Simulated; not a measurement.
# GaN (P6_3mc): H_i (bond centre, by N), q = +1

One charge state (+1) of a hydrogen interstitial in GaN (P6_3mc), run in a cell of 72 host atoms with 1 H put in.

Calculated with an electronic-structure code; plane-wave PAW DFT, r2SCAN; relaxation and single points of a defect supercell at fixed charge in a uniform background.

## 1. The starting structure

The cell holds 73 atoms: 36 Ga, 36 N and 1 H. Cell: a = 9.550 Å, b = 9.550 Å, c = 10.368 Å, α = 90.0°, β = 90.0°, γ = 120.0°. It derives from GaN (space group P6_3mc). Nearest the centre at fractional (0.500, 0.333, 0.469): H73 at 0.00 Å, Ga26 at 0.97 Å, N35 at 0.97 Å, N32 at 2.45 Å, Ga33 at 2.45 Å, N27 at 2.45 Å, N3 at 2.45 Å, Ga58 at 2.45 Å. The cell carries charge +1.

Structure file:

```xyz
73
Lattice="9.5498 0.0000 0.0000 -4.7749 8.2704 0.0000 0.0000 0.0000 10.3677" Properties=species:S:1:pos:R:3 pbc="T T T"
Ga    1.5916    0.9189    2.5873
Ga    0.0000    1.8379    5.1792
N     1.5916    0.9189    4.5405
N     0.0000    1.8379    1.9486
Ga    1.5916    0.9189    7.7711
Ga    0.0000    1.8379   10.3630
N     1.5916    0.9189    9.7243
N     0.0000    1.8379    7.1324
Ga    0.0000    3.6757    2.5873
Ga   -1.5916    4.5947    5.1792
N     0.0000    3.6757    4.5405
N    -1.5916    4.5947    1.9486
Ga    0.0000    3.6757    7.7711
Ga   -1.5916    4.5947   10.3630
N     0.0000    3.6757    9.7243
N    -1.5916    4.5947    7.1324
Ga   -1.5916    6.4325    2.5873
Ga   -3.1833    7.3515    5.1792
N    -1.5916    6.4325    4.5405
N    -3.1833    7.3515    1.9486
Ga   -1.5916    6.4325    7.7711
Ga   -3.1833    7.3515   10.3630
N    -1.5916    6.4325    9.7243
N    -3.1833    7.3515    7.1324
Ga    4.7749    0.9189    2.5873
Ga    3.1833    1.8379    5.1792
N     4.7749    0.9189    4.5405
N     3.1833    1.8379    1.9486
Ga    4.7749    0.9189    7.7711
Ga    3.1833    1.8379   10.3630
N     4.7749    0.9189    9.7243
N     3.1833    1.8379    7.1324
Ga    3.1833    3.6757    2.5873
Ga    1.5916    4.5947    5.1792
N     3.1833    3.6757    4.5405
N     1.5916    4.5947    1.9486
Ga    3.1833    3.6757    7.7711
Ga    1.5916    4.5947   10.3630
N     3.1833    3.6757    9.7243
N     1.5916    4.5947    7.1324
Ga    1.5916    6.4325    2.5873
Ga    0.0000    7.3515    5.1792
N     1.5916    6.4325    4.5405
N     0.0000    7.3515    1.9486
Ga    1.5916    6.4325    7.7711
Ga    0.0000    7.3515   10.3630
N     1.5916    6.4325    9.7243
N     0.0000    7.3515    7.1324
Ga    7.9582    0.9189    2.5873
Ga    6.3665    1.8379    5.1792
N     7.9582    0.9189    4.5405
N     6.3665    1.8379    1.9486
Ga    7.9582    0.9189    7.7711
Ga    6.3665    1.8379   10.3630
N     7.9582    0.9189    9.7243
N     6.3665    1.8379    7.1324
Ga    6.3665    3.6757    2.5873
Ga    4.7749    4.5947    5.1792
N     6.3665    3.6757    4.5405
N     4.7749    4.5947    1.9486
Ga    6.3665    3.6757    7.7711
Ga    4.7749    4.5947   10.3630
N     6.3665    3.6757    9.7243
N     4.7749    4.5947    7.1324
Ga    4.7749    6.4325    2.5873
Ga    3.1833    7.3515    5.1792
N     4.7749    6.4325    4.5405
N     3.1833    7.3515    1.9486
Ga    4.7749    6.4325    7.7711
Ga    3.1833    7.3515   10.3630
N     4.7749    6.4325    9.7243
N     3.1833    7.3515    7.1324
H     3.1833    2.7568    4.8598
```

Known beforehand: the electronic dielectric constant, (5.83, 5.83, 6.02), and the static one, (10.10, 10.10, 11.19), computed on the host (DFPT, PBEsol, on the r2SCAN cell), and a cell off the functional's own equilibrium shifts the ionic part.

The cell's shortest repeat is 9.5 Å.

## 2. Relaxation, r2SCAN

Each atom starts 0.05 Å or so off its site in a random direction: a symmetric start keeps its symmetry, and would miss off-centre moves and Jahn–Teller distortions. Forces are taken at one point at (¼, ¼, ¼). The cell holds 1 electron fewer than the neutral one, with a uniform background that keeps it neutral on the whole.

The input, qp1.relax/input.yaml:

```yaml
crystal:
  lattice:
    - [3.18327254, 0.0, 0.0]
    - [-1.59163627, 2.75679489, 0.0]
    - [0.0, 0.0, 5.18383161]
  atoms:
    - { symbol: Ga, position: [0.66666667, 0.33333333, 0.49910624] }
    - { symbol: Ga, position: [0.33333333, 0.66666667, 0.99910624] }
    - { symbol: "N", position: [0.66666667, 0.33333333, 0.87589376] }
    - { symbol: "N", position: [0.33333333, 0.66666667, 0.37589376] }
  supercell: [3, 3, 2]
  defects: [{ interstitial: { symbol: H, position: [0.5, 0.333333, 0.46875] } }]
total_charge: 1
basis:
  ecutwfc: 500
  xc_grid: 2
hamiltonian:
  xc: r2scan
  pseudopotentials: { kind: paw, paw: { folder: soft_1 } }
kpoints:
  mp_grid: { grid: [1, 1, 1], shift: [0.25, 0.25, 0.25] }
scf:
  occupations: { method: fixed }
  max_iter: 100
output:
  forces: true
  charged_corrections: { epsilon: [5.83, 5.83, 6.02], static_epsilon: [10.1, 10.1, 11.19] }
relax:
  f_tol: 0.02
  max_steps: 80
  random_displacement: { amplitude: 0.05, seed: 2654 }
checkpoint:
  write: "../qp1.relax.run"
  compress: false
  write_wavefunctions: true
  write_every: 100000
```

Run with:

```
$ dft run input.yaml --threads 4 --pin off --max-ram 15073MiB --backend cpu --events-out ev --progress --plain --runs-dir out
```

Numbers of over 12 decimals in the logs are rounded to 6 here.

Log:

```text
[... repeated set-up lines and file paths are left out, and long positions are rounded to six places ...]
Engine: dft, aarch64-unknown-linux-gnu
Pseudopotentials: kind: paw
Pseudopotential: Ga, paw, valence charge 13, recommended cutoff 500 eV (meta_gga), soft_1/Ga.paw
Pseudopotential: N, paw, valence charge 5, recommended cutoff 500 eV (meta_gga), soft_1/N.paw
Pseudopotential: H, paw, valence charge 1, recommended cutoff 500 eV (meta_gga), soft_1/H.paw
Functional definition: r2SCAN
  parameter k0 = 0.174
  parameter k1 = 0.065
  parameter a1 = 4.9479
  exchange = r2scan_x(k0 = k0, k1 = k1, a1 = a1)
  correlation = r2scan_c
Crystal: 73 atoms, lattice volume = 818.845 Å³
Basis set: ecut = 500 eV, 20899 PW (Γ), exchange–correlation on 144×144×160 points (8 copies of the dense FFT grid, shifted against one another)
Bands: 397, of which v1, the nominal top of the filled ones, is band 324 counted from 1 (323 counted from 0)
Symmetry: 1 space group operations
k-points: 1
Non-local potential: Ga, projectors of the file, l = 0: 2, l = 1: 2, l = 2: 3, l = 3: 1
Non-local potential: N, projectors of the file, l = 0: 2, l = 1: 2, l = 2: 1
Non-local potential: H, projectors of the file, l = 0: 2, l = 1: 1
PAW form: soft (Blöchl's): semilocal exchange-correlation on the pseudo side does not see the compensation charge
PAW frozen core: Ga, regenerated for the run's functional (the file was generated under x = pbe(κ = 0.804, μ = 0.219515), c = pbe(β = 0.066725))
PAW frozen core: N, regenerated for the run's functional (the file was generated under x = pbe(κ = 0.804, μ = 0.219515), c = pbe(β = 0.066725))
PAW one-centre angular grid: Ga, 590 points (default); XC on 160 Gauss nodes
PAW one-centre angular grid: N, 302 points (default); XC on 160 Gauss nodes
PAW one-centre angular grid: H, 302 points (default); XC on 160 Gauss nodes
Initial density: superposition of atomic densities (chi_scale 0.1, normalization cell, long waves kept (reshape's long-wave potential 0.04 eV rms))
Initial wavefunctions: pseudopotential atomic-orbital guess
Functional: x = r2scan, c = r2scan; τ floored in thin density (d = 2e-4 eV/Å³)
SCF iter   1: F=—  HF=-150387.223688 eV  |F-HF|=—  |Δ(HF+E_count)|=         —  Δρ=1.22e-1  dr2=9.42e1  dr2_τ=1.05e1  ethr=3.10e-3  ⟨swp⟩=4.0  Hψ=1343  notcnv=0  defer=69
preconditioner: auto → Resta (q_TF=auto, 2.624 Å⁻¹)  ε∞=4.3  [insulator: Δε(μ)=4.451 eV  Ē_g=18.098 eV  n_scr=236 (ndim 8)  ℏωp=33.0 eV  f_vac=0.000  ε∞_Penn≈4.3]
SCF iter   2: F=—  HF=-150366.653293 eV  |F-HF|=—  |Δ(HF+E_count)|=    2.06e1  Δρ=5.35e-2  dr2=1.32e1  dr2_τ=1.36e0  ethr=3.10e-3  ⟨swp⟩=3.0  Hψ=764  notcnv=0  defer=71
SCF iter   3: F=—  HF=-150367.650451 eV  |F-HF|=—  |Δ(HF+E_count)|=   9.97e-1  Δρ=1.82e-2  dr2=2.12e0  dr2_τ=1.44e-1  ethr=2.03e-3  ⟨swp⟩=2.0  Hψ=333  notcnv=0  defer=70
SCF iter   4: F=—  HF=-150367.505852 eV  |F-HF|=—  |Δ(HF+E_count)|=   1.45e-1  Δρ=4.02e-3  dr2=8.33e-2  dr2_τ=4.50e-3  ethr=3.27e-4  ⟨swp⟩=3.0  Hψ=657  notcnv=0  defer=71
SCF iter   5: F=—  HF=-150367.557157 eV  |F-HF|=—  |Δ(HF+E_count)|=   5.13e-2  Δρ=1.63e-3  dr2=2.14e-2  dr2_τ=2.72e-3  ethr=1.28e-5  ⟨swp⟩=3.0  Hψ=760  notcnv=0  defer=71
SCF iter   6: F=—  HF=-150367.550257 eV  |F-HF|=—  |Δ(HF+E_count)|=   6.90e-3  Δρ=3.47e-4  dr2=1.01e-3  dr2_τ=4.17e-5  ethr=3.30e-6  ⟨swp⟩=3.0  Hψ=658  notcnv=0  defer=71
SCF iter   7: F=—  HF=-150367.551002 eV  |F-HF|=—  |Δ(HF+E_count)|=   7.45e-4  Δρ=1.26e-4  dr2=9.00e-5  dr2_τ=1.06e-5  ethr=1.56e-7  ⟨swp⟩=2.0  Hψ=654  notcnv=0  defer=71
SCF iter   8: F=—  HF=-150367.551046 eV  |F-HF|=—  |Δ(HF+E_count)|=   4.34e-5  Δρ=5.97e-5  dr2=2.88e-5  dr2_τ=2.12e-6  ethr=1.54e-9  ⟨swp⟩=5.0  Hψ=1588  notcnv=0
SCF iter   9: F=-150367.551046 eV  HF=-150367.551048 eV  |F-HF|=1.87e-6  |Δ(HF+E_count)|=   1.88e-6  Δρ=1.97e-5  dr2=3.09e-6  dr2_τ=3.46e-7  ethr=1.54e-9  ⟨swp⟩=4.0  Hψ=1296  notcnv=0
SCF 1 converged in 9 iterations: F = -150367.551046 eV  dr2 = 3.09e-6
  greatest PAW one-centre occupation: 0.995 electrons in one spin orbital (limit 2), on the Ga atom at site 25 (counted from 0), in its partial waves of l = 2
relax step   1: F+E_penalty+E_count = -150367.55104567 eV  Δ(F+E_penalty+E_count) = +0.000e0 eV  max|allowed force component| = 3.181e1 eV/Å  Δτ_max = 0.0000 Å  (9 SCF iters, dr2 threshold 1.00e-5 eV, accepted)
[... the SCF cycles and remarks between the steps are left out from here to the last step ...]
relax step   2: F+E_penalty+E_count = -150373.54034465 eV  Δ(F+E_penalty+E_count) = -5.989e0 eV  max|allowed force component| = 1.387e1 eV/Å  Δτ_max = 0.1275 Å  (7 SCF iters, dr2 threshold 1.00e-4 eV, accepted)
relax step   3: F+E_penalty+E_count = -150375.63427706 eV  Δ(F+E_penalty+E_count) = -2.094e0 eV  max|allowed force component| = 8.600e0 eV/Å  Δτ_max = 0.2000 Å  (6 SCF iters, dr2 threshold 1.00e-4 eV, accepted)
relax step   4: F+E_penalty+E_count = -150376.70906883 eV  Δ(F+E_penalty+E_count) = -1.075e0 eV  max|allowed force component| = 2.745e0 eV/Å  Δτ_max = 0.2000 Å  (6 SCF iters, dr2 threshold 1.00e-4 eV, accepted)
relax step   5: F+E_penalty+E_count = -150377.00377065 eV  Δ(F+E_penalty+E_count) = -2.947e-1 eV  max|allowed force component| = 7.764e-1 eV/Å  Δτ_max = 0.1883 Å  (6 SCF iters, dr2 threshold 1.00e-4 eV, accepted)
relax step   6: F+E_penalty+E_count = -150377.02693771 eV  Δ(F+E_penalty+E_count) = -2.317e-2 eV  max|allowed force component| = 1.387e-1 eV/Å  Δτ_max = 0.0976 Å  (5 SCF iters, dr2 threshold 4.82e-5 eV, accepted)
relax step   7: F+E_penalty+E_count = -150377.03813849 eV  Δ(F+E_penalty+E_count) = -1.120e-2 eV  max|allowed force component| = 1.295e-1 eV/Å  Δτ_max = 0.0987 Å  (6 SCF iters, dr2 threshold 1.20e-6 eV, accepted)
relax step   8: F+E_penalty+E_count = -150377.05097301 eV  Δ(F+E_penalty+E_count) = -1.283e-2 eV  max|allowed force component| = 6.752e-1 eV/Å  Δτ_max = 0.1987 Å  (7 SCF iters, dr2 threshold 1.05e-6 eV, accepted)
relax step   9: F+E_penalty+E_count = -150377.07287452 eV  Δ(F+E_penalty+E_count) = -2.190e-2 eV  max|allowed force component| = 1.985e-1 eV/Å  Δτ_max = 0.1136 Å  (5 SCF iters, dr2 threshold 1.00e-4 eV, accepted)
relax step  10: F+E_penalty+E_count = -150377.07684178 eV  Δ(F+E_penalty+E_count) = -3.967e-3 eV  max|allowed force component| = 2.131e-1 eV/Å  Δτ_max = 0.0708 Å  (5 SCF iters, dr2 threshold 3.41e-6 eV, accepted)
relax step  11: F+E_penalty+E_count = -150377.07986731 eV  Δ(F+E_penalty+E_count) = -3.026e-3 eV  max|allowed force component| = 6.046e-1 eV/Å  Δτ_max = 0.1653 Å  (6 SCF iters, dr2 threshold 3.93e-6 eV, accepted)
relax step  12: F+E_penalty+E_count = -150377.09302034 eV  Δ(F+E_penalty+E_count) = -1.315e-2 eV  max|allowed force component| = 2.010e-1 eV/Å  Δτ_max = 0.2000 Å  (5 SCF iters, dr2 threshold 1.00e-4 eV, accepted)
relax step  13: F+E_penalty+E_count = -150376.92624719 eV  Δ(F+E_penalty+E_count) = +1.668e-1 eV  max|allowed force component| = 1.198e0 eV/Å  Δτ_max = 0.1170 Å  (8 SCF iters, dr2 threshold 4.47e-6 eV, rejected (line search))
relax step  14: F+E_penalty+E_count = -150377.10271067 eV  Δ(F+E_penalty+E_count) = -9.690e-3 eV  max|allowed force component| = 5.003e-2 eV/Å  Δτ_max = 0.0571 Å  (9 SCF iters, accepted)
relax step  15: F+E_penalty+E_count = -150377.10870552 eV  Δ(F+E_penalty+E_count) = -5.995e-3 eV  max|allowed force component| = 8.211e-2 eV/Å  Δτ_max = 0.1000 Å  (8 SCF iters, accepted)
relax step  16: F+E_penalty+E_count = -150377.11300696 eV  Δ(F+E_penalty+E_count) = -4.301e-3 eV  max|allowed force component| = 5.441e-1 eV/Å  Δτ_max = 0.1482 Å  (7 SCF iters, dr2 threshold 4.21e-7 eV, accepted)
relax step  17: F+E_penalty+E_count = -150377.15726167 eV  Δ(F+E_penalty+E_count) = -4.425e-2 eV  max|allowed force component| = 3.719e-1 eV/Å  Δτ_max = 0.2000 Å  (6 SCF iters, dr2 threshold 1.00e-4 eV, accepted)
relax step  18: F+E_penalty+E_count = -150377.11300387 eV  Δ(F+E_penalty+E_count) = +4.426e-2 eV  max|allowed force component| = 1.274e0 eV/Å  Δτ_max = 0.1989 Å  (5 SCF iters, dr2 threshold 6.47e-5 eV, rejected (line search))
relax step  19: F+E_penalty+E_count = -150377.17747424 eV  Δ(F+E_penalty+E_count) = -2.021e-2 eV  max|allowed force component| = 1.707e-1 eV/Å  Δτ_max = 0.0995 Å  (9 SCF iters, accepted)
relax step  20: F+E_penalty+E_count = -150377.18287788 eV  Δ(F+E_penalty+E_count) = -5.404e-3 eV  max|allowed force component| = 1.793e-2 eV/Å  Δτ_max = 0.0757 Å  (5 SCF iters, dr2 threshold 6.14e-6 eV, accepted)
iter 1 solved again at ethr=4.52e-10 eV; its pass at ethr=3.10e-3 eV (dr2=2.93e-6 eV) is discarded
SCF iter   1: F=—  HF=-150377.182880 eV  |F-HF|=—  |Δ(HF+E_count)|=         —  Δρ=2.08e-5  dr2=2.93e-6  dr2_τ=1.52e-7  ethr=4.52e-10  ⟨swp⟩=1.0  Hψ=999  notcnv=0  defer=66
SCF iter   2: F=—  HF=-150377.182880 eV  |F-HF|=—  |Δ(HF+E_count)|=   6.26e-7  Δρ=1.21e-5  dr2=9.71e-7  dr2_τ=2.57e-8  ethr=4.52e-10  ⟨swp⟩=2.0  Hψ=654  notcnv=0  defer=66
SCF iter   3: F=—  HF=-150377.182880 eV  |F-HF|=—  |Δ(HF+E_count)|=   2.14e-7  Δρ=6.94e-6  dr2=3.84e-7  dr2_τ=7.93e-9  ethr=1.50e-10  ⟨swp⟩=2.0  Hψ=548  notcnv=0  defer=66
SCF iter   4: F=-150377.182880 eV  HF=-150377.182880 eV  |F-HF|=2.71e-9  |Δ(HF+E_count)|=   2.03e-7  Δρ=1.29e-6  dr2=1.15e-8  dr2_τ=1.03e-9  ethr=1.54e-11  ⟨swp⟩=2.0  Hψ=1331  notcnv=0
SCF 21 converged in 4 iterations: F = -150377.182880 eV  dr2 = 1.15e-8
relax step  21: F+E_penalty+E_count = -150377.18288004 eV  Δ(F+E_penalty+E_count) = -2.156e-6 eV  max|allowed force component| = 1.818e-2 eV/Å  Δτ_max = 0.0000 Å  (4 SCF iters, accepted)
NSCF: frozen V_eff on 1 k-points
the band table was solved once a step of the walk had ended and its energy, with any forces and stress, was formed, with the checks that follow a solve (1482 applications of the Hamiltonian). They found nothing against the state; [...]
iter 1 solved again at ethr=1.78e-12 eV; its pass at ethr=3.10e-3 eV (dr2=1.15e-8 eV) is discarded
SCF iter   1: F=—  HF=-150377.182880 eV  |F-HF|=—  |Δ(HF+E_count)|=         —  Δρ=1.29e-6  dr2=1.15e-8  dr2_τ=1.03e-9  ethr=1.78e-12  ⟨swp⟩=2.0  Hψ=1407  notcnv=0
SCF iter   2: F=-150377.182880 eV  HF=-150377.182880 eV  |F-HF|=4.37e-10  |Δ(HF+E_count)|=  8.73e-11  Δρ=6.67e-7  dr2=3.57e-9  dr2_τ=1.50e-10  ethr=1.77e-12  ⟨swp⟩=3.0  Hψ=942  notcnv=0
SCF 22 converged in 2 iterations: F = -150377.182880 eV  dr2 = 3.57e-9
NSCF: frozen V_eff on 1 k-points
the band table was solved once a step of the walk had ended and its energy, with any forces and stress, was formed, with the checks that follow a solve (1122 applications of the Hamiltonian). They found nothing against the state; [...]
SCF converged after 2 iterations
Free energy (F): -150377.182880 eV
Harris-Foulkes:  -150377.182880 eV  (|F-HF|=4.37e-10)
Internal energy: -150377.182880 eV  (E = F + TS)
E sigma→0 (E₀):  -150377.182880 eV
Fermi energy:    9.159304 eV
--- Per-component energies (eV) ---
  E_band       = -540.120150
  E_kinetic    = 8660.719283
  E_local      = -50974.469030  (includes V_loc(G=0)·N_el)
  E_nonlocal   = -1909.567143
  E_hartree    = 32364.285763
  E_xc         = -4171.985337
  E_vxc        = -5042.247556  (∫ρ·V_xc dr)
  E_paw        = -77091.872295  (= ΣΔE_a)
  E_vpaw       = -16277.807982  (= ΣTr[D̂ρ^β])
  E_aug_tail   = 0.000798  (compensation charges beyond the density's cutoff)
  E_vtau       = 274.680369  (kinetic-family band-sum trace: ∫τ·v_τ [+ j·A + Jᵃ·Aᵃ] dr)
  E_ewald      = -57229.720235
  E_core_change = -24.574685  (= ΣΔE_core)
  E_smearing   = -0.000000  (= −TS)
  E_closure    = -0.000000  (closes the sum)
  E_deformation_potential = 18.131175  (in the stress; not in F)
  Σ components = -150377.182880   (vs F -150377.182880, Δ=0.00e0)
--- Forces (eV/Å), atoms counted from 1 ---
  atom   1  Ga    -0.00151771    -0.00263916    -0.00452084
  atom   2  Ga    -0.00268828     0.00158136     0.00517273
  atom   3  N      0.00008512     0.00178456     0.00133667
  [... 22 atoms left out ...]
  atom  26  Ga    -0.00151635     0.00178147     0.00306832
  atom  27  N      0.00079335     0.00128486     0.00274656
  atom  28  N     -0.00127937    -0.00274790    -0.00066762
  [... 3 atoms left out ...]
  atom  32  N     -0.00257015    -0.00095597    -0.00317143
  atom  33  Ga    -0.00216117     0.00235485     0.00095046
  atom  34  Ga    -0.00061597    -0.00018318     0.00380863
  atom  35  N      0.01820798    -0.01685724    -0.00791377
  [... 22 atoms left out ...]
  atom  58  Ga    -0.00549547     0.00535944     0.00268290
  [... 14 atoms left out ...]
  atom  73  H     -0.00978020     0.01422731    -0.00403085
  max |Σ_I F_I| component: 3.64e-3 eV/Å
--- Charged-cell corrections in eV (Makov–Payne, q = +1.000 e, ε = [10.100, 10.100, 11.190]) ---
  F (periodic)     = -150377.182880  (uncorrected; the corrections below are reported, never added to it)
  E_corr1          = +0.209877  (monopole, q²α_M/2ε̄L, of the cell on which ε is isotropic)
  F Makov-Payne    = -150376.973003  (F + E_corr1; no measured alignment; for a localised charge, not one spread in a band: unchecked)
  no potential alignment in this run, which stands beside a crystal: run the host's input off dft write-host-input, and read the two finished runs by dft place-levels (neither reads a slab, a wire or a sheet, whose cell leaves a vacuum)
--- Band table (eV) ---
  k-point 0: bands = ["-8.1156", "-7.0799", "-6.9055", "-6.8779", [... 389 left out ...] "18.5546", "18.6659", "18.8580", "18.9500"]
--- Relaxed structure (21 steps of the walk, 19 accepted, 0 SCFs on fresh bases) ---
  F+E_penalty+E_count = -150377.18288004 eV   max|allowed force component| = 1.818e-2 eV/Å
  atoms:
    - { symbol: Ga, position: [0.219708, 0.110466, 0.249796] }
    - { symbol: Ga, position: [0.107065, 0.220532, 0.501411] }
    - { symbol: N, position: [0.216929, 0.108959, 0.438650] }
    [... 22 atoms left out ...]
    - { symbol: Ga, position: [0.429262, 0.206147, 0.508438] }
    - { symbol: N, position: [0.552423, 0.111131, 0.439569] }
    - { symbol: N, position: [0.441984, 0.222031, 0.188441] }
    [... 3 atoms left out ...]
    - { symbol: N, position: [0.441630, 0.219775, 0.692274] }
    - { symbol: Ga, position: [0.551079, 0.446962, 0.236369] }
    - { symbol: Ga, position: [0.439215, 0.558478, 0.502383] }
    - { symbol: N, position: [0.561613, 0.436355, 0.434854] }
    [... 22 atoms left out ...]
    - { symbol: Ga, position: [0.791414, 0.568279, 0.508270] }
    [... 14 atoms left out ...]
    - { symbol: H, position: [0.620314, 0.376112, 0.404714] }
```

Run time: 9.5 min. Hardware: 4 threads of Arm Neoverse V2, shared host; peak memory 2.8 GiB; 36 min of CPU time.

Relaxation path:

```
step  energy less that of the first step (eV)  largest force component (eV/Å)
   1                                   0.0000                         31.8077
   2                                  -5.9893                         13.8686
   3                                  -8.0832                          8.5998
   4                                  -9.1580                          2.7448
   5                                  -9.4527                          0.7764
   6                                  -9.4759                          0.1387
   7                                  -9.4871                          0.1295
   8                                  -9.4999                          0.6752
   9                                  -9.5218                          0.1985
  10                                  -9.5258                          0.2131
  11                                  -9.5288                          0.6046
  12                                  -9.5420                          0.2010
  13                                  -9.3752                          1.1985
  14                                  -9.5517                          0.0500
  15                                  -9.5577                          0.0821
  16                                  -9.5620                          0.5441
  17                                  -9.6062                          0.3719
  18                                  -9.5620                          1.2743
  19                                  -9.6264                          0.1707
  20                                  -9.6318                          0.0179
  21                                  -9.6318                          0.0182
```

Relaxation steps 13, 18 were tried and not accepted.

The atoms that moved most (Å, from the sites as typed, ahead of the random displacement, the mean shift of all atoms taken out):

```csv
atom,dx,dy,dz,length
H73,0.946,0.353,-0.667,1.210
Ga26,-0.067,-0.134,0.089,0.174
Ga58,0.071,0.105,0.087,0.153
Ga33,-0.054,0.020,-0.140,0.151
N35,0.098,-0.068,-0.035,0.124
Ga34,-0.063,0.023,0.026,0.072
N32,-0.014,-0.021,0.042,0.049
N36,-0.045,0.014,-0.012,0.049
```

The largest force component ends at 0.0182 eV/Å, within the tolerance of 0.02 eV/Å. The energy fell by 9.63 eV, counted from the randomly displaced start.

Neighbours of H73 at the end:

| atom | distance (Å) |
| --- | --- |
| N35 | 1.032 |
| Ga26 | 2.039 |
| Ga58 | 2.047 |
| Ga33 | 2.095 |
| N27 | 2.305 |
| N59 | 2.315 |
| Ga50 | 2.750 |
| N28 | 2.754 |
| N60 | 2.764 |
| Ga25 | 2.793 |
| Ga57 | 2.801 |

[end of part 1 of 2]

[Logs are printed without paths, hosts, clocks, repeated set-up lines and the standing remarks that a program may print on its own settings, such as how far it seeks lower states.]

[Hosts, paths, dates, database ids (printed as entryN), source tags and the programs' standing remarks are cut or masked in the printed files.]

[A defect's name tells the site on which it was built; relaxed atoms can leave that site.]

[For some hosts the program warned that the k-mesh of the response run may be too coarse for force constants and the static dielectric constant; such warnings are not shown here.]
